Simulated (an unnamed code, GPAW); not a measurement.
# MnAuF3 (model structure): what the settings do to the optical spectrum

Settings are changed, step by step, from a base run on MnAuF3 (model structure). The cell was made here by substitution or stacking, whether or not such a phase is known. It was built so: All Ag replaced by Au and Zn replaced by Mn in the Pm-3m structure of ZnAgF3. The cell is first relaxed with the unnamed code.

Calculated with GPAW 26.7.0; DFT, revPBE, plane-wave PAW (GPAW data sets), scalar-relativistic, RPA, optical limit.

### Step 1. The starting structure

It takes space group Pm-3m (No. 221, cubic). Conventional cell: a = 3.954 Å, b = 3.954 Å, c = 3.954 Å, α = 90.00°, β = 90.00°, γ = 90.00°. Au has 12 F at 2.80 Å nearest. Nearest to Mn lie 6 F at 1.98 Å. Nearest to F lie 2 Mn at 1.98 Å. All Ag replaced by Au and Zn replaced by Mn in the Pm-3m structure of ZnAgF3. Farther neighbours and most contacts between anions are not listed.

### Step 2. Relaxation

The structure was built or cut out here, so it is relaxed before any spectrum is computed.

This step: DFT, revPBE, plane-wave PAW, default files, scalar-relativistic, relaxation (unnamed code).

input.yaml reads:

```yaml
crystal:
  lattice:
    - [3.95394521, 0.0, 0.0]
    - [0.0, 3.95394521, 0.0]
    - [0.0, 0.0, 3.95394521]
  atoms:
    - { symbol: Au, position: [0.0, 0.0, 0.0] }
    - { symbol: Mn, position: [0.5, 0.5, 0.5], spin: 4.0 }
    - { symbol: F, position: [0.5, 0.0, 0.5] }
    - { symbol: F, position: [0.0, 0.5, 0.5] }
    - { symbol: F, position: [0.5, 0.5, 0.0] }
magnetization:
  spin_polarized: true
kpoints:
  mp_grid: { grid: [6, 6, 6] }
scf:
  occupations: { method: fermi_dirac, width: 0.05 }
hamiltonian:
  xc: revpbe
output:
  forces: true
  stress: true
relax:
  f_tol: 0.02
  max_steps: 50
  cell: {}
```

Run with:

```bash
$ dft run input.yaml --threads 1 --pin off --max-ram 4096MiB --backend cpu --events-out ev --progress --plain --runs-dir out
```

Numbers of over 12 decimals in the logs are rounded to 6 here.

What it wrote:

```text
Engine: dft, aarch64-unknown-linux-gnu
Pseudopotentials: kind: paw
Pseudopotential: Au, paw, valence charge 19, recommended cutoff 420 eV (normal), Au.paw
Pseudopotential: Mn, paw, valence charge 15, recommended cutoff 420 eV (normal), Mn.paw
Pseudopotential: F, paw, valence charge 7, recommended cutoff 420 eV (normal), F.paw
Functional definition: revPBE
[...]
cell:  # Å, volume = 73.8352 Å³
    - [4.195218, 0, 0]
    - [0, 4.195218, 0.0]
    - [0, 0.0, 4.195218]
  atoms:
    - { symbol: Au, position: [0, 0, 0] }
    - { symbol: Mn, position: [0.5, 0.5, 0.5] }
    - { symbol: F, position: [0.5, 0, 0.5] }
    - { symbol: F, position: [0, 0.5, 0.5] }
    - { symbol: F, position: [0.5, 0.5, 0] }
[key lines of the parts left out:]
SCF converged after 10 iterations
Magnetization: 4.7216 μB (29.8608 up, 25.1392 down)
Free energy (F): -19490.237638 eV
Fermi energy:    8.167814 eV
P = ⅓ Tr σ = 0.0330 GPa (0.330 kbar)
```

The job ended after 44 s (1 thread of Arm Neoverse V2, shared host; peak memory 0.41 GiB).

Step by step:

| step | energy less that of the first step (eV) | largest force component (eV/Å) | pressure (GPa) | volume (Å³) |
| --- | --- | --- | --- | --- |
| 1 | 0.0000 | 0.0000 | 18.27 | 61.81 |
| 2 | -0.4350 | 0.0000 | 5.28 | 68.27 |
| 3 | -0.4815 | 0.0000 | 0.75 | 71.30 |
| 4 | -0.4812 | 0.0000 | 0.03 | 71.83 |
| 5* | -0.5655 | 0.0000 | 1.99 | 71.83 |
| 6 | -0.5719 | 0.0000 | 0.49 | 73.31 |
| 7 | -0.5707 | 0.0000 | 0.00 | 73.84 |
| 8* | -0.5780 | 0.0000 | 0.03 | 73.84 |

Relaxation steps marked * repeat the geometry before them on a plane-wave basis chosen anew for their cell, so energy and pressure can jump there.

Forces are held to the 48 operations that the run works with; a distortion that breaks them can't arise in this run.

```csv
"conventional cell, symmetrised",before,after,change
a (Å),3.954,4.195,+6.1 %
b (Å),3.954,4.195,+6.1 %
c (Å),3.954,4.195,+6.1 %
volume (Å³/atom),12.36,14.77,+19.4 %
```

The relaxed structure:

```
Au Mn F
1.0
     4.19522    0.00000    0.00000
     0.00000    4.19522    0.00000
     0.00000    0.00000    4.19522
Au Mn F
1 1 3
Direct
  0.00000 0.00000 0.00000
  0.50000 0.50000 0.50000
  0.50000 0.00000 0.50000
  0.00000 0.50000 0.50000
  0.50000 0.50000 0.00000
```

The relaxation ends with a pressure of 0.03 GPa.

### Step 3. Ground state

First the ground state: is it a metal or has it a gap?

This step: DFT, revPBE, plane-wave PAW (GPAW data sets), scalar-relativistic, ground state (GPAW 26.7.0).

gs.py reads:

```python
from ase import Atoms
from ase.dft.bandgap import bandgap
from gpaw import GPAW, PW, FermiDirac

atoms = Atoms(['Au', 'Mn', 'F', 'F', 'F'],
              cell=[[4.195218185400, 0.000000000000, 0.000000000000],
                    [0.000000000000, 4.195218185400, 0.000000000000],
                    [0.000000000000, 0.000000000000, 4.195218185400]],
              scaled_positions=[[1.000000000000, 1.000000000000, 0.000000000000],
                                [0.500000000000, 0.500000000000, 0.500000000000],
                                [0.500000000000, 0.000000000000, 0.500000000000],
                                [1.000000000000, 0.500000000000, 0.500000000000],
                                [0.500000000000, 0.500000000000, 0.000000000000]],
              pbc=[True, True, True])
atoms.set_initial_magnetic_moments([0.0, 4.0, 0.0, 0.0, 0.0])
atoms.calc = GPAW(mode=PW(400), xc='revPBE', kpts={'size': (5, 5, 5), 'gamma': True},
                  occupations=FermiDirac(0.05), maxiter=150, txt='gs.txt')
print('energy (eV)', atoms.get_potential_energy())
print('Fermi level (eV)', atoms.calc.get_fermi_level())
print('valence electrons', atoms.calc.get_number_of_electrons())
print('gap (eV)', bandgap(atoms.calc, output=None)[0])
print('direct gap (eV)', bandgap(atoms.calc, direct=True, output=None)[0])
print('moments', atoms.get_magnetic_moments().round(3).tolist())
atoms.calc.write('gs.gpw')
```

Run with:

```bash
$ OMP_NUM_THREADS=1 python gs.py
```

What it wrote:

```text
__  _  _
 | _ |_)|_||  |
 |__||  | ||/\| - 26.7.0

Versions:
  Python: 3.12.14
  ASE:    3.29.0
  Numpy:  2.5.5
  Scipy:  1.18.1
  Libxc:  7.0.0

Input parameters:
  mode=PW(ecut=400.0),
  kpts=MonkhorstPack(size=(5, 5, 5), gamma=True),
  maxiter=150,
  occupations=Occupations(name='fermi-dirac', width=0.05, fixmagmom=False),
  xc=XC(name='revPBE')

Diagonalizing LCAO Hamiltonian
Converting LCAO to pw mode
[...]
|         31 |        15.514 |     0.000 |        15.543 |     0.000 |
|        ... |               |           |               |           |
|         33 |        19.200 |     0.000 |        20.305 |     0.000 |

No gap
No difference between direct/indirect transitions

--- standard output ---
energy (eV) -20.712388
Fermi level (eV) 3.757673
valence electrons 47.0
gap (eV) 0.0
direct gap (eV) 0.0
moments [0.009, 4.274, 0.041, 0.041, 0.041]
[key lines of the parts left out:]
Converged in 10 steps
Free energy:     -20.719346
dipole moment: (-26.385329, -26.385329, -26.385329)  # |e|*Ang
```

Numbers from this step:

| Item | Value |
| --- | --- |
| energy | -20.71 eV |
| Fermi energy | 3.758 eV |
| electrons | 47 |
| site moments | 0.009, 4.274, 0.041, 0.041, 0.041 μB |

There are states at the Fermi level within the smearing, so the occupations stay smeared and the carriers get a Drude term.

### Step 4. Bands for the response

The response needs many more empty bands than the density does.

This step: DFT, revPBE, plane-wave PAW (GPAW data sets), scalar-relativistic, bands at fixed density (GPAW 26.7.0).

nscf.py reads:

```python
from ase.dft.bandgap import bandgap
from gpaw import GPAW, FermiDirac

calc = GPAW('gs.gpw').fixed_density(kpts={'size': (8, 8, 8), 'gamma': True}, nbands=56, convergence={'bands': 50},
                                    occupations=FermiDirac(0.05), txt='nscf.txt')
print('gap (eV)', bandgap(calc, output=None)[0])
print('direct gap (eV)', bandgap(calc, direct=True, output=None)[0])
print('top band over the Fermi level (eV)', min(calc.get_eigenvalues(kpt=k)[49] for k in range(len(calc.get_ibz_k_points()))) - calc.get_fermi_level())
calc.write('full.gpw', mode='all')
```

Run with:

```bash
$ OMP_NUM_THREADS=1 python nscf.py
```

What it wrote:

```text
Diagonalizing LCAO Hamiltonian
Converting LCAO to pw mode
convergence criteria:
- Maximum integral of absolute [eigenst]ate change: 4e-08 eV^2 / valence electron
maximum number of iterations: 150

SCF iterations
|iter     |      energy | eigst |  dens |  magmom |
|iter:   1||             | +2.84 |       |  +4.6802|
|iter:   2||             | +1.63 |       |  +4.6802|
|iter:   3||             | +0.52 |       |  +4.6802|
[...]
|iter:  11||             | -6.58 |       |  +4.6802|
|iter:  12||             | -7.29 |       |  +4.6802|
|iter:  13||             | -7.87c|       |  +4.6802|
SCF steps: 13
  __  _  _
 | _ |_)|_||  |
 |__||  | ||/\| - 26.7.0

Versions:
  Python: 3.12.14
  ASE:    3.29.0
  Numpy:  2.5.5
  Scipy:  1.18.1
  Libxc:  7.0.0

Input parameters:
  mode=PW(ecut=400.0),
  convergence={'bands': 50},
  gpts=array([20, 20, 20]),
  kpts=MonkhorstPack(size=(8, 8, 8), gamma=True),
  maxiter=150,
  nbands=56,
  occupations=Occupations(name='fermi-dirac', width=0.05, fixmagmom=False),
  parallel={},
  xc=XC(name='revPBE')

--- standard output ---
gap (eV) 0.0
direct gap (eV) 0.0
top band over the Fermi level (eV) 23.783840
```

### Step 5. Dielectric function, RPA

Transitions between filled and empty bands, summed over the zone, give the optical response, so mesh, band count and broadening shape it.

The induced potential is part of this response.

This step: DFT, revPBE, plane-wave PAW (GPAW data sets), scalar-relativistic, RPA, optical limit (GPAW 26.7.0).

df.py reads:

```python
from gpaw.response.df import DielectricFunction

df = DielectricFunction('full.gpw', frequencies={'type': 'nonlinear', 'domega0': 0.03, 'omega2': 8},
                        ecut=30,
                        eta=0.1,
                        nbands=50,
                        rate=0.03,
                        txt='df.txt')
for direction in ['x']:
    df.get_dielectric_function(xc='RPA', direction=direction, filename=f'df_{direction}.csv')
```

Run with:

```bash
$ OMP_NUM_THREADS=1 python df.py
```

What it wrote:

```text
Using integrator: PointIntegrator
NonLinearFrequencyDescriptor(from 0.000 to 111.860 eV, 550 points)
Nonperiodic BCs:  [False False False]
Using integrator: PointIntegrator
NonLinearFrequencyDescriptor(from 0.000 to 111.860 eV, 550 points)
Nonperiodic BCs:  [False False False]
Using integrator: PointIntegrator

Calculating chi0 body with:
    Ground state adapter containing:
    Number of spins: 2
    Number of kpoints: 512
    Number of irreducible kpoints: 35
    Number of completely occupied states: 21
    Number of partially occupied states: 27

[...]
Integral kind: spectral function wings

Calculating drude chi0 with:
    Number of frequency points:550
    Plasma frequency decay rate: 0.03 eV

    Ground state adapter containing:
    Number of spins: 2
    Number of kpoints: 512
    Number of irreducible kpoints: 35
    Number of completely occupied states: 21
    Number of partially occupied states: 27

Symmetries of q_c:
    Direct symmetries (Uq -> q): 48
    Indirect symmetries (TUq -> q): 0
In total 48 allowed symmetries.

35 groups of equivalent kpoints. 93.1640625% reduction.

Integral kind: intraband
Plasma frequency:
[[2.34-0.j 0.  +0.j 0.  +0.j]
 [0.  +0.j 2.34-0.j 0.  +0.j]
 [0.  +0.j 0.  +0.j 2.34-0.j]]
```

Read-outs, printed or worked out from the files:

```
centre of weight of the strongest loss peak in the window : 1.392 eV
```

Sum at mesh points, not converged in k. The Im ε, E ∥ x by photon energy; read off at these points:

| photon energy (eV) | Im ε, E ∥ x |
| --- | --- |
| 0.50 | 3.65 |
| 1.00 | 1.11 |
| 1.50 | 0.476 |
| 2.00 | 0.839 |
| 2.50 | 1.45 |
| 2.82 | 1.56 |
| 3.00 | 0.989 |
| 3.50 | 0.178 |
| 4.00 | 0.479 |
| 4.50 | 0.671 |
| 5.00 | 1.37 |
| 5.50 | 1.72 |
| 6.00 | 1.95 |
| 6.28 | 3.58 |
| 6.50 | 3.15 |
| 7.00 | 2.13 |
| 7.50 | 1.47 |
| 8.00 | 1.72 |
| 8.33 | 2.23 |
| 8.50 | 1.95 |
| 9.00 | 1.64 |
| 9.50 | 1.52 |
| 10.00 | 1.84 |
| 10.50 | 2.07 |
| 10.81 | 2.29 |
| 11.00 | 2.16 |
| 11.50 | 1.05 |
| 11.87 | 1.32 |
| 12.00 | 1.13 |
| 12.50 | 0.654 |
| 13.00 | 0.721 |
| 13.50 | 0.914 |
| 14.00 | 1.06 |
| 14.50 | 0.958 |
| 15.00 | 0.778 |
| 15.50 | 0.771 |
| 16.00 | 0.633 |
| 16.50 | 0.740 |
| 17.00 | 0.750 |
| 17.50 | 0.850 |
| 18.00 | 0.817 |
| 18.50 | 0.909 |
| 19.00 | 0.917 |
| 19.50 | 0.846 |

The most distinct maxima of the Im ε, E ∥ x lie at 2.82, 6.28, 8.33, 10.81 and 13.95 eV, the highest at 6.28 eV. 

### Step 6. Fewer bands

The geometry of step 5 again, with the band count changed.

How many empty bands does the window need?

df.py, as its differences from that of step 5:

```diff
@@ -5,3 +5,3 @@
                         eta=0.1,
-                        nbands=50,
+                        nbands=32,
                         rate=0.03,
```

Run with:

```bash
$ OMP_NUM_THREADS=1 python df.py
```

What it wrote:

```text
Using integrator: PointIntegrator
NonLinearFrequencyDescriptor(from 0.000 to 94.979 eV, 536 points)
Nonperiodic BCs:  [False False False]
Using integrator: PointIntegrator
NonLinearFrequencyDescriptor(from 0.000 to 94.979 eV, 536 points)
Nonperiodic BCs:  [False False False]
Using integrator: PointIntegrator

Calculating chi0 body with:
    Ground state adapter containing:
    Number of spins: 2
    Number of kpoints: 512
    Number of irreducible kpoints: 35
    Number of completely occupied states: 21
    Number of partially occupied states: 27

[...]
Integral kind: spectral function wings

Calculating drude chi0 with:
    Number of frequency points:536
    Plasma frequency decay rate: 0.03 eV

    Ground state adapter containing:
    Number of spins: 2
    Number of kpoints: 512
    Number of irreducible kpoints: 35
    Number of completely occupied states: 21
    Number of partially occupied states: 27

Symmetries of q_c:
    Direct symmetries (Uq -> q): 48
    Indirect symmetries (TUq -> q): 0
In total 48 allowed symmetries.

35 groups of equivalent kpoints. 93.1640625% reduction.

Integral kind: intraband
Plasma frequency:
[[2.34-0.j 0.  +0.j 0.  +0.j]
 [0.  +0.j 2.34-0.j 0.  +0.j]
 [0.  +0.j 0.  +0.j 2.34-0.j]]
```

This step gave:

| Quantity | Value |
| --- | --- |
| centre of weight of the strongest loss peak in the window | 1.458 eV |

The runs together. Table of Im ε by photon energy; read off at these points:

| photon energy (eV) | base run | fewer bands |
| --- | --- | --- |
| 0.50 | 3.65 | 3.65 |
| 1.00 | 1.11 | 1.10 |
| 1.50 | 0.476 | 0.476 |
| 2.00 | 0.839 | 0.839 |
| 2.50 | 1.45 | 1.45 |
| 2.82 | 1.56 | 1.56 |
| 3.00 | 0.989 | 0.990 |
| 3.50 | 0.178 | 0.178 |
| 4.00 | 0.479 | 0.479 |
| 4.50 | 0.671 | 0.671 |
| 5.00 | 1.37 | 1.38 |
| 5.50 | 1.72 | 1.74 |
| 6.00 | 1.95 | 1.97 |
| 6.28 | 3.58 | 3.60 |
| 6.50 | 3.15 | 3.16 |
| 7.00 | 2.13 | 2.11 |
| 7.50 | 1.47 | 1.45 |
| 8.00 | 1.72 | - |
| 8.33 | 2.23 | - |
| 8.50 | 1.95 | - |
| 9.00 | 1.64 | - |
| 9.50 | 1.52 | - |
| 10.00 | 1.84 | - |
| 10.50 | 2.07 | - |
| 10.81 | 2.29 | - |
| 11.00 | 2.16 | - |
| 11.50 | 1.05 | - |
| 11.87 | 1.32 | - |
| 12.00 | 1.13 | - |
| 12.50 | 0.654 | - |
| 13.00 | 0.721 | - |
| 13.50 | 0.914 | - |
| 14.00 | 1.06 | - |
| 14.50 | 0.958 | - |
| 15.00 | 0.778 | - |
| 15.50 | 0.771 | - |
| 16.00 | 0.633 | - |
| 16.50 | 0.740 | - |
| 17.00 | 0.750 | - |
| 17.50 | 0.850 | - |
| 18.00 | 0.817 | - |
| 18.50 | 0.909 | - |
| 19.00 | 0.917 | - |
| 19.50 | 0.846 | - |

The centre of weight of the strongest loss peak goes from 1.39 to 1.46 eV.

The most distinct maxima of the Im ε (base run) lie at 2.82, 6.28, 8.33, 10.81 and 13.95 eV, the highest at 6.28 eV. 

### Step 7. Tetrahedron sum

Another way to do the sum over the zone.

df.py, as its differences from that of step 6:

```diff
@@ -5,3 +5,4 @@
                         eta=0.1,
-                        nbands=32,
+                        nbands=50,
+                        integrationmode='tetrahedron integration',
                         rate=0.03,
```

Run with:

```bash
$ OMP_NUM_THREADS=1 python df.py
```

What it wrote:

```text
Using integrator: TetrahedronIntegrator
NonLinearFrequencyDescriptor(from 0.000 to 111.860 eV, 550 points)
Nonperiodic BCs:  [False False False]
Using integrator: TetrahedronIntegrator
NonLinearFrequencyDescriptor(from 0.000 to 111.860 eV, 550 points)
Nonperiodic BCs:  [False False False]
Using integrator: TetrahedronIntegrator

Calculating chi0 body with:
    Ground state adapter containing:
    Number of spins: 2
    Number of kpoints: 512
    Number of irreducible kpoints: 35
    Number of completely occupied states: 21
    Number of partially occupied states: 27

[...]
In total 48 allowed symmetries.

35 groups of equivalent kpoints. 93.1640625% reduction.

Calculating drude chi0 with:
    Number of frequency points:550
    Plasma frequency decay rate: 0.03 eV

    Ground state adapter containing:
    Number of spins: 2
    Number of kpoints: 512
    Number of irreducible kpoints: 35
    Number of completely occupied states: 21
    Number of partially occupied states: 27

Symmetries of q_c:
    Direct symmetries (Uq -> q): 48
    Indirect symmetries (TUq -> q): 0
In total 48 allowed symmetries.

35 groups of equivalent kpoints. 93.1640625% reduction.

Plasma frequency:
[[2.91+0.j 0.  +0.j 0.  +0.j]
 [0.  +0.j 2.91+0.j 0.  +0.j]
 [0.  +0.j 0.  +0.j 2.91+0.j]]
```

Read-outs, printed or worked out from the files:

```
centre of weight of the strongest loss peak in the window : 1.639 eV
```

The tetrahedron sum gives smoother curves; where it departs from the point sum, at least one of the two isn't converged on this mesh.

The Im ε has structure finer than the step of the table below, so its rows give means over 0.5 eV, whole bins alone (the curve runs from 0.305 to 19.9 eV). Peaks (eV: height): base run 2.82: 1.56, 6.28: 3.59, 8.33: 2.23, 10.81: 2.29, 13.95: 1.07; tetrahedron sum 2.66: 1.70, 6.33: 3.12, 8.21: 2.36, 10.88: 2.47, 14.13: 1.06.

The runs together. Im ε against photon energy; means over each step:

```
photon energy (eV)  base run  tetrahedron sum
               1.0      1.12             1.45
               1.5     0.533            0.610
               2.0     0.761            0.709
               2.5      1.37             1.47
               3.0     0.992            0.946
               3.5     0.209            0.209
               4.0     0.440            0.500
               4.5     0.781            0.763
               5.0      1.46             1.58
               5.5      1.69             1.65
               6.0      2.18             2.09
               6.5      3.23             3.03
               7.0      2.15             2.12
               7.5      1.55             1.56
               8.0      1.75             1.76
               8.5      2.05             2.00
               9.0      1.66             1.70
               9.5      1.58             1.70
              10.0      1.86             1.83
              10.5      2.09             2.20
              11.0      2.08             2.07
              11.5      1.14             1.14
              12.0      1.08             1.05
              12.5     0.671            0.673
              13.0     0.714            0.711
              13.5     0.885            0.893
              14.0      1.03             1.02
              14.5     0.986            0.982
              15.0     0.803            0.793
              15.5     0.767            0.752
              16.0     0.685            0.661
              16.5     0.709            0.704
              17.0     0.754            0.774
              17.5     0.843            0.833
              18.0     0.840            0.848
              18.5     0.905            0.920
              19.0     0.906            0.863
              19.5     0.851            0.846
```

The centre of weight of the strongest loss peak goes from 1.39 to 1.64 eV.

### Step 8. Result

The series side by side:

| no. | run | centre of weight of the strongest loss peak in the window (eV) |
| --- | --- | --- |
| 1 | dielectric function, RPA | 1.392 |
| 2 | fewer bands | 1.458 |
| 3 | tetrahedron sum | 1.639 |

### Step 9. Summary of results

```yaml
centre_of_weight_of_the_strongest_loss_peak_in_the_window_first_axis: 1.39 eV
```

In words: The centre of weight of the loss peak moves most in “tetrahedron sum” (+18 %) and “fewer bands” (+5 %). The carriers' damping of 0.03 eV is typed, not computed; it shapes the response at the lowest energies. Spin-orbit coupling is left out although heavy atoms are present. The magnetic state comes from one start and need not be the lowest. The cell grew by 19 % in the relaxation, which can come from the guessed start or, where layers or molecules are weakly bound, from the missing dispersion term; a larger cell lowers ε. In this version of GPAW the matrix elements of the optical limit are incomplete, which can lower ε − 1 by up to a tenth where first-row anions or d states rule, and shift it by more in d metals. GPAW's carrier term has the form −ωp²/(ω + i·rate)², which damps like twice the rate and fails at low energy, so the curves leave the lowest energies out. In the base run the sum runs over mesh points 0.19 Å⁻¹ apart with no interpolation, so peaks are partly noise of the mesh, and the Drude plasma energy, a sum over the Fermi surface, isn't converged.

[Machine, clock and banner lines and Python warnings are left out of the logs.]

[Logs are printed without paths, hosts, clocks, repeated set-up lines and the standing remarks that a program may print on its own settings, such as how far it seeks lower states.]

[Hosts, paths, dates, database ids (printed as entryN), source tags and the programs' standing remarks are cut or masked in the printed files.]
